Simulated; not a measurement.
# Calculated records

**Polarisability and absorbance of two-dimensional TaTeP (model structure)**

The cell holds 6 atoms: 2 Ta, 2 Te and 2 P. Cell: a = 3.585 Å, b = 3.585 Å, c = 21.600 Å, α = 90.0°, β = 90.0°, γ = 90.0°. All N replaced by P in a single layer of TaTeN. Vacuum lies along c.

- method: DFT, PBE, plane-wave PAW, default files, scalar-relativistic, independent-particle optical response without local fields (and 2 further levels or steps)
- program: unnamed code
- settings of one run: response mesh 14×14×1, line width 0.1 eV, carrier damping 0.03 eV, cutoff 420 eV, Fermi-Dirac occupations, smearing width 0.1 eV, geometry relaxed
- cost: 3 runs, 2.4 min in all on 4 threads of Arm Neoverse V1, shared host (the runs of this entry)
- notes: Values taken over the cell’s volume include its vacuum. The program’s warnings: optics band completion and optics on partly filled bands. The Fermi-Dirac width of 0.1 eV acts as an electron temperature of 1200 K in the carriers’ term. The carriers’ damping of 0.03 eV is typed, not computed; it shapes the response at the lowest energies. Spin-orbit coupling is left out although heavy atoms are present.
- gap on the path: 0 eV
- strongest absorbance peak: 4.98 eV
- peak absorbance: 29.4 %

At this level (PBE, independent particles) the TaTeP sheet is metallic or nearly so and absorbs 8.9 % of green light at normal incidence. In the base run the highest peak of the absorbance, the carriers’ rise at the lowest energies apart, is 29.4 % of normally incident light, at 4.98 eV (E ∥ x, up to 12 eV).

[Hosts, paths, dates, database ids (printed as entryN), source tags and the programs' standing remarks are cut or masked in the printed files.]
